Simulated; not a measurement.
# V_O in Ga2O3 (C2/m), charge +1

Aim: the structure, spin and electronic states of V_O in Ga2O3 (C2/m) with charge +1. The model is a cell of 200 host atoms with 1 O taken out.

Calculated with an electronic-structure code; plane-wave PAW DFT, PBEsol; relaxation and single points of a defect supercell at fixed charge in a uniform background.

### 1. The starting structure

The cell holds 199 atoms: 80 Ga and 119 O. Cell: a = 15.236 Å, b = 11.621 Å, c = 12.650 Å, α = 103.3°, β = 103.9°, γ = 90.0°. It derives from Ga2O3 (space group C2/m). Nearest the centre at fractional (0.501, 0.372, 0.504): Ga133 at 1.84 Å, Ga94 at 1.84 Å, Ga81 at 1.94 Å, O86 at 2.82 Å, O50 at 2.86 Å, O90 at 2.86 Å, O47 at 2.90 Å, O87 at 2.90 Å. The cell carries charge +1.

The host's dielectric constants go in as inputs: (4.10, 4.20, 4.21) for the electrons alone, principal values (10.87, 10.92, 13.83) with the ions, computed on the host (DFPT, PBEsol).

The cell's shortest repeat is 11.6 Å.

Spin is on, and the cell's moment is fixed at 1 μB.

### 2. Relaxation, PBEsol

Each atom starts 0.04 Å or so off its site in a random direction. Forces are taken at the zone centre alone. The cell holds 1 electron fewer than the neutral one, with a uniform background that keeps it neutral on the whole. The electron count is odd, so at least one spin is unpaired; this run locks the moment at 1 μB.

Input file qp1_M1.relax/input.yaml:

```yaml
crystal:
  lattice:
    - [0.0, 3.0472982, 0.0]
    - [-1.38022688, 0.0, 5.64395761]
    - [6.1389791, -1.5236491, 0.00393443]
  atoms:
    - { symbol: Ga, position: [0.341276, 0.68544, 0.682553] }
    - { symbol: Ga, position: [0.658724, 0.31456, 0.317447] }
    - { symbol: Ga, position: [0.909492, 0.204603, 0.818985] }
    - { symbol: Ga, position: [0.090508, 0.795397, 0.181015] }
    - { symbol: O, position: [0.503788, 0.744085, 0.007577] }
    - { symbol: O, position: [0.496212, 0.255915, 0.992423] }
    - { symbol: O, position: [0.826787, 0.437239, 0.653575] }
    - { symbol: O, position: [0.173213, 0.562761, 0.346425] }
    - { symbol: O, position: [0.165274, 0.109527, 0.330548] }
    - { symbol: O, position: [0.834726, 0.890473, 0.669452] }
  supercell: [5, 2, 2]
  defects: [{ vacancy: 94 }]
total_charge: 1
basis:
  ecutwfc: 420
  xc_grid: 2
hamiltonian:
  xc: pbesol
  pseudopotentials: { kind: paw, paw: { folder: soft_1 }, xc_functional: pbe }
kpoints:
  mp_grid: { grid: [1, 1, 1] }
magnetization:
  spin_polarized: true
  initial_magnetization: 1
  spin_locking: { lock_magnetization: hard }
scf:
  occupations: { method: fixed }
  max_iter: 60
output:
  forces: true
  charged_corrections:
    epsilon: [4.1, 4.2, 4.21]
    static_epsilon: [[11.09, 0.0, -0.77], [0.0, 10.92, 0.0], [-0.77, 0.0, 13.61]]
    defect_position: [0.500758, 0.372043, 0.503789]
relax:
  f_tol: 0.02
  max_steps: 60
  random_displacement: { amplitude: 0.04, seed: 8298 }
checkpoint:
  write: "../qp1_M1.relax.run"
  compress: false
  write_wavefunctions: true
  write_every: 100000
```

Run with:

```
dft run input.yaml --threads 32 --pin off --max-ram 84787MiB --backend cuda --events-out ev --progress --plain --runs-dir out --max-vram 78GiB
```

Numbers of over 12 decimals in the logs are rounded to 6 here.

Log:

```text
[... repeated set-up lines and file paths are left out, and long positions are rounded to six places ...]
Engine: dft, aarch64-unknown-linux-gnu
Pseudopotentials: kind: paw
Pseudopotential: Ga, paw, valence charge 13, recommended cutoff 420 eV (normal), soft_1/Ga.paw
Pseudopotential: O, paw, valence charge 6, recommended cutoff 420 eV (normal), soft_1/O.paw
Functional definition: PBEsol
  exchange = pbesol_x
  correlation = pbesol_c
[...]
Crystal: 199 atoms, lattice volume = 2111.995 Å³
Basis set: ecut = 420 eV, 41263 PW (Γ), exchange–correlation on 216×160×180 points (8 copies of the dense FFT grid, shifted against one another)
Bands: 1076, of which v1, the nominal top of the filled ones, is band 877 counted from 1 (876 counted from 0)
Symmetry: 1 space group operations
k-points: 1
Non-local potential: Ga, projectors of the file, l = 0: 2, l = 1: 2, l = 2: 3, l = 3: 1
Non-local potential: O, projectors of the file, l = 0: 2, l = 1: 2, l = 2: 1
PAW form: soft (Blöchl's): semilocal exchange-correlation on the pseudo side does not see the compensation charge
PAW frozen core: Ga, regenerated for the run's functional, and the local potential with it (the file was generated under x = pbe(κ = 0.804, μ = 0.219515), c = pbe(β = 0.066725))
PAW frozen core: O, regenerated for the run's functional, and the local potential with it (the file was generated under x = pbe(κ = 0.804, μ = 0.219515), c = pbe(β = 0.066725))
PAW one-centre angular grid: Ga, 590 points (default); XC on 64 Gauss nodes
PAW one-centre angular grid: O, 110 points (default); XC on 64 Gauss nodes
Initial density: superposition of atomic densities (chi_scale 0.1, normalization cell, long waves kept (reshape's long-wave potential 0.31 eV rms))
Starting moments: Σ|m| = 1 μB on 199 of 199 sites
Initial wavefunctions: pseudopotential atomic-orbital guess
[...]
Functional: x = pbesol(κ = 0.804, μ = 0.123457), c = pbesol(β = 0.046)
SCF iter   1: F=—  HF=-366326.736855 eV  |Δ(HF+E_count)|=         —  Δρ=5.92e-2 (↑5.84e-2 ↓5.92e-2)  dr2=1.33e2  dr2_m=6.47e-2  M=1.000 μB ∫|m|=1.049 μB  Hψ=5525
preconditioner: auto → Resta (q_TF=auto, 2.645 Å⁻¹)  ε∞=4.3  [insulator: Δε(μ)=0.266 eV  Ē_g=18.648 eV  n_scr=654 (ndim 8)  ℏωp=33.8 eV  f_vac=0.000  ε∞_Penn≈4.3]
spin=Collinear: Resta preconditioning applied to the charge; magnetization (m = ρ↑ − ρ↓) channel mixes plain (no charge-response kernel on spin).
SCF iter   2: F=—  HF=-366302.019209 eV  |Δ(HF+E_count)|=    2.47e1  Δρ=3.93e-2 (↑3.88e-2 ↓3.93e-2)  dr2=5.96e1  dr2_m=3.30e-2  M=1.000 μB ∫|m|=1.072 μB  Hψ=3503
[...]
SCF iter  10: F=-366279.877168 eV  HF=-366279.877172 eV  |Δ(HF+E_count)|=   2.46e-6  Δρ=9.04e-6 (↑8.67e-6 ↓9.04e-6)  dr2=4.88e-6  dr2_m=3.53e-9  M=1.000 μB ∫|m|=1.070 μB  Hψ=5628
SCF 1 converged in 10 iterations: F = -366279.877168 eV  dr2 = 4.88e-6
  greatest PAW one-centre occupation: 0.998 electrons in one spin orbital (limit 2), on the Ga atom at site 110 (counted from 0), in its partial waves of l = 2
relax step   1: F+E_penalty+E_count = -366279.87716764 eV  Δ(F+E_penalty+E_count) = +0.000e0 eV  max|allowed force component| = 1.954e0 eV/Å  Δτ_max = 0.0000 Å  (10 SCF iters, dr2 threshold 1.00e-5 eV, accepted)
[... the SCF cycles and remarks between the steps are left out from here to the last step ...]
relax step   2: F+E_penalty+E_count = -366282.10166245 eV  Δ(F+E_penalty+E_count) = -2.224e0 eV  max|allowed force component| = 1.039e0 eV/Å  Δτ_max = 0.1068 Å  (7 SCF iters, dr2 threshold 1.00e-4 eV, accepted)
relax step   3: F+E_penalty+E_count = -366283.10934943 eV  Δ(F+E_penalty+E_count) = -1.008e0 eV  max|allowed force component| = 1.285e-1 eV/Å  Δτ_max = 0.1179 Å  (7 SCF iters, dr2 threshold 6.75e-5 eV, accepted)
relax step   4: F+E_penalty+E_count = -366283.12702650 eV  Δ(F+E_penalty+E_count) = -1.768e-2 eV  max|allowed force component| = 4.887e-2 eV/Å  Δτ_max = 0.0206 Å  (7 SCF iters, dr2 threshold 1.03e-6 eV, accepted)
relax step   5: F+E_penalty+E_count = -366283.12633114 eV  Δ(F+E_penalty+E_count) = +6.954e-4 eV  max|allowed force component| = 1.447e-1 eV/Å  Δτ_max = 0.0311 Å  (8 SCF iters, rejected (line search))
[...]
SCF iter   6: F=—  HF=-366283.130543 eV  |Δ(HF+E_count)|=   2.54e-7  Δρ=3.09e-6 (↑2.95e-6 ↓3.09e-6)  dr2=6.39e-7  dr2_m=1.57e-9  M=1.000 μB ∫|m|=1.071 μB  Hψ=3514
SCF iter   7: F=-366283.130543 eV  HF=-366283.130543 eV  |Δ(HF+E_count)|=   4.40e-8  Δρ=9.53e-7 (↑9.12e-7 ↓9.53e-7)  dr2=7.32e-8  dr2_m=3.37e-10  M=1.000 μB ∫|m|=1.071 μB  Hψ=5672
SCF 6 converged in 7 iterations: F = -366283.130543 eV  dr2 = 7.32e-8
relax step   6: F+E_penalty+E_count = -366283.13054253 eV  Δ(F+E_penalty+E_count) = -3.516e-3 eV  max|allowed force component| = 1.412e-2 eV/Å  Δτ_max = 0.0107 Å  (7 SCF iters, accepted)
[...]
NSCF: frozen V_eff on 1 k-points
the band table was solved once a step of the walk had ended and its energy, with any forces and stress, was formed, with the checks that follow a solve (8607 applications of the Hamiltonian). They found nothing against the state; [...]
SCF converged after 7 iterations
Stability checked in part: among states of this total moment the steps that led to this state did not find it unstable. No probe was made; neither looks for a lower state of another moment (fixed_total_moment; see scf.lower_state_search)
Magnetization: 1.0000 μB (877.0000 up, 876.0000 down)
Absolute magnetization: 1.0668 μB (∫|ρ↑−ρ↓|, with the PAW one-centre terms)
Spin contamination: 0.0019 ħ² per cell (⟨S²⟩ above its minimum at these occupations)
Per-site moments (μB) at R_I (Å): [(9.875354193100236e-5, 0.800675), (0.000179927, 0.801070), (7.160642218781505e-5, 0.756995), [... 6 left out ...]
Free energy (F): -366283.130543 eV
Harris-Foulkes:  -366283.130543 eV  (|F-HF|=5.30e-9)
Internal energy: -366283.130543 eV  (E = F + TS)
E sigma→0 (E₀):  -366283.130543 eV
Fermi energy:    8.610932 (↑ 8.610932, ↓ 7.899867) eV
--- Per-component energies (eV) ---
  E_band       = -2416.397129
  E_kinetic    = 29007.914980
  E_local      = -140566.624297  (includes V_loc(G=0)·N_el)
  E_nonlocal   = -610.120064
  E_hartree    = 81961.772964
  E_xc         = -13314.107388
  E_vxc        = -15145.006190  (∫ρ·V_xc dr)
  E_paw        = -175604.499299  (= ΣΔE_a)
  E_vpaw       = -39026.162525  (= ΣTr[D̂ρ^β])
  E_aug_tail   = 0.073003  (compensation charges beyond the density's cutoff)
  E_ewald      = -147230.778032
  E_core_change = 73.237591  (= ΣΔE_core)
  E_smearing   = -0.000000  (= −TS)
  E_closure    = -0.000000  (closes the sum)
  E_deformation_potential = 16.997864  (in the stress; not in F)
  Σ components = -366283.130543   (vs F -366283.130543, Δ=0.00e0)
--- Forces (eV/Å), atoms counted from 1 ---
  atom   1  Ga     0.00112234    -0.00071981    -0.00225422
  atom   2  Ga     0.00114823    -0.00062677     0.00143316
  [... 4 atoms left out ...]
  [... 193 more lines of this table ...]
  max |Σ_I F_I| component: 5.88e-5 eV/Å
--- Charged-cell corrections in eV (Makov–Payne, q = +1.000 e, ε = [[11.090, 0.000, -0.770], [0.000, 10.920, 0.000], [-0.770, 0.000, 13.610]]) ---
  F (periodic)     = -366283.130543  (uncorrected; the corrections below are reported, never added to it)
  E_corr1          = +0.130729  (monopole, q²α_M/2ε̄L, of the cell on which ε is isotropic)
  F Makov-Payne    = -366282.999814  (F + E_corr1; no measured alignment; for a localised charge, not one spread in a band: unchecked)
  no potential alignment in this run, which stands beside a crystal: run the host's input off dft write-host-input, and read the two finished runs by dft place-levels (neither reads a slab, a wire or a sheet, whose cell leaves a vacuum)
--- Band table (eV) ---
  k-point 0 ↑: bands = ["-10.9747", "-10.7134", "-10.6727", "-10.6574", "-10.6503", "-10.5627", "-10.4639", "-10.4423", "-10.4226", [... rest cut ...]
  k-point 0 ↓: bands = ["-10.9679", "-10.7084", "-10.6623", "-10.6536", "-10.6397", "-10.5572", "-10.4582", "-10.4387", "-10.4181", [... rest cut ...]
--- Relaxed structure (6 steps of the walk, 5 accepted, 0 SCFs on fresh bases) ---
  F+E_penalty+E_count = -366283.13054253 eV   max|allowed force component| = 1.412e-2 eV/Å
  atoms:
    - { symbol: Ga, position: [0.068557, 0.343100, 0.341403] }
    - { symbol: Ga, position: [0.131741, 0.157278, 0.158644] }
    [... 4 atoms left out ...]
  [... 193 more lines of this table ...]
```

Wall time 15 s (1 × NVIDIA GB200 with 32 threads of Arm Neoverse V2, shared host); peak memory 3.6 GiB.

Relaxation path:

| step | energy less that of the first step (eV) | largest force component (eV/Å) |
| --- | --- | --- |
| 1 | 0.0000 | 1.9540 |
| 2 | -2.2245 | 1.0389 |
| 3 | -3.2322 | 0.1285 |
| 4 | -3.2499 | 0.0489 |
| 5 | -3.2492 | 0.1447 |
| 6 | -3.2534 | 0.0141 |

Relaxation step 5 was tried and not accepted.

The atoms that moved most (Å, from the sites as typed, ahead of the random displacement, the mean shift of all atoms taken out):

| atom | dx | dy | dz | length |
| --- | --- | --- | --- | --- |
| Ga81 | -0.207 | -0.001 | -0.046 | 0.212 |
| O86 | -0.033 | 0.000 | 0.178 | 0.181 |
| O90 | 0.118 | -0.046 | -0.011 | 0.127 |
| O50 | 0.116 | 0.046 | -0.010 | 0.125 |
| O88 | -0.097 | -0.002 | -0.004 | 0.097 |
| Ga84 | -0.089 | -0.004 | 0.020 | 0.091 |
| Ga133 | 0.068 | -0.045 | 0.019 | 0.084 |
| Ga94 | 0.052 | 0.051 | 0.021 | 0.075 |

The largest force component ends at 0.0141 eV/Å, within the tolerance of 0.02 eV/Å. The energy fell by 3.25 eV, counted from the randomly displaced start.

Neighbours of the ideal centre at the end:

| atom | distance (Å) |
| --- | --- |
| Ga94 | 1.831 |
| Ga133 | 1.848 |
| Ga81 | 2.155 |
| O86 | 2.634 |
| O50 | 2.742 |
| O90 | 2.742 |
| O87 | 2.872 |
| O47 | 2.873 |

### 3. Single point

Input file qp1_M1.gamma/input.yaml:

```yaml
crystal:
  checkpoint: "../qp1_M1.relax.run"
  host: checkpoint
total_charge: 1
basis:
  ecutwfc: 420
  xc_grid: 2
hamiltonian:
  xc: pbesol
  pseudopotentials: { kind: paw, paw: { folder: soft_1 }, xc_functional: pbe }
kpoints:
  mp_grid: { grid: [1, 1, 1] }
magnetization:
  spin_polarized: true
  initial_magnetization: 1
  spin_locking: { lock_magnetization: hard }
scf:
  occupations: { method: fixed }
  max_iter: 60
output:
  forces: true
  charged_corrections:
    epsilon: [4.1, 4.2, 4.21]
    static_epsilon: [[11.09, 0.0, -0.77], [0.0, 10.92, 0.0], [-0.77, 0.0, 13.61]]
    defect_position: [0.500758, 0.372043, 0.503789]
  eigenvalues: true
checkpoint:
  read: "../qp1_M1.relax.run"
  write: "../qp1_M1.gamma.run"
  compress: false
  write_wavefunctions: false
  write_every: 100000
```

Log:

```text
[...]
crystal.checkpoint: the structure is that of <dir>, a `relax` run, at its step 6: its result, under pbesol at a charge of 1 e; 199 atoms read, 0 with a starting moment; crystal.structure_sha256 for this input is
[...]
device memory: the entry about to start is reckoned to put 13.1 GiB on a device that reports 172.2 GiB free (of which the cap on the GPU budget leaves the run 78.0 GiB)
GPU FFT provider: cuFFT
GPU libraries: cuBLAS 13.8.1, cuFFT 12.4.0, cuSOLVER 12.3.2
GPU matrix products: emulated (plane waves: as basis.precision tells), large ones in fixed point in workspaces of 1.00 GiB
Crystal: 199 atoms, lattice volume = 2111.995 Å³
Basis set: ecut = 420 eV, 41263 PW (Γ), exchange–correlation on 216×160×180 points (8 copies of the dense FFT grid, shifted against one another)
Bands: 1076, of which v1, the nominal top of the filled ones, is band 877 counted from 1 (876 counted from 0)
Symmetry: 1 space group operations
[...]
k-points: 1
[...]
Stability of the state it starts from, as read at its close in the collinear treatment: not read negative (Ritz values of 1 − χ₀K, real part plus size of imaginary part, from 0.99 to 1.6, by its mixing steps under no symmetry); [...]
Starting moments: Σ|m| = 1 μB on 199 of 199 sites; this step starts from the density that it was given
[...]
GPU buffer pool allocated for 777600 grid points (all kernels)
GPU transforms: local potential and band sums: pruned to the plane-wave sphere, on 108×80×90
[...]
SCF iter   1: F=—  HF=-366283.130543 eV  |Δ(HF+E_count)|=         —  Δρ=9.52e-7 (↑9.12e-7 ↓9.52e-7)  dr2=7.31e-8  dr2_m=3.37e-10  M=1.000 μB ∫|m|=1.071 μB  Hψ=5258
[...]
SCF iter   2: F=-366283.130543 eV  HF=-366283.130543 eV  |Δ(HF+E_count)|=   2.44e-9  Δρ=6.52e-7 (↑6.09e-7 ↓6.52e-7)  dr2=3.83e-8  dr2_m=2.11e-10  M=1.000 μB ∫|m|=1.071 μB  Hψ=3935
SCF 1 converged in 2 iterations: F = -366283.130543 eV  dr2 = 3.83e-8
[...]
SCF converged after 2 iterations
[...]
Magnetization: 1.0000 μB (877.0000 up, 876.0000 down)
Absolute magnetization: 1.0668 μB (∫|ρ↑−ρ↓|, with the PAW one-centre terms)
[...]
Per-site moments (μB) at R_I (Å): [(9.875277325166182e-5, 0.800675), (0.000179925, 0.801070), (7.160564312982651e-5, 0.756995), [... 6 left out ...]
Free energy (F): -366283.130543 eV
[...]
Internal energy: -366283.130543 eV  (E = F + TS)
E sigma→0 (E₀):  -366283.130543 eV
Fermi energy:    8.610926 (↑ 8.610926, ↓ 7.899871) eV
[...]
--- Forces (eV/Å), atoms counted from 1 ---
  atom   1  Ga     0.00112767    -0.00071914    -0.00225432
  atom   2  Ga     0.00114601    -0.00062697     0.00143421
  [... 4 atoms left out ...]
  [... 193 more lines of this table ...]
  max |Σ_I F_I| component: 6.43e-5 eV/Å
--- Charged-cell corrections in eV (Makov–Payne, q = +1.000 e, ε = [4.100, 4.200, 4.210] of the electrons, [[11.090, 0.000, -0.770], [0.000, 10.920, 0.000], [-0.770, 0.000, 13.610]] with the ions) ---
[...]
F Makov-Payne    = n/a  (the rows are of the electrons' constant alone; dft place-levels tells what screens the charge)
[...]
--- Band table (eV) ---
[...]
```

Run time: 3.3 s. Hardware: 1 × NVIDIA GB200 with 32 threads; peak memory 2.3 GiB; 7.9 s of CPU time.

The largest moments in the atoms' spheres: O118 0.05, O158 0.05, O97 0.04, O137 0.04, Ga94 0.03, Ga133 0.03 μB.

[end of part 1 of 2]

[Logs are printed without paths, hosts, clocks, repeated set-up lines and the standing remarks that a program may print on its own settings, such as how far it seeks lower states.]

[Hosts, paths, dates, database ids (printed as entryN), source tags and the programs' standing remarks are cut or masked in the printed files.]

[A defect's name tells the site on which it was built; relaxed atoms can leave that site.]

[For some hosts the program warned that the k-mesh of the response run may be too coarse for force constants and the static dielectric constant; such warnings are not shown here.]
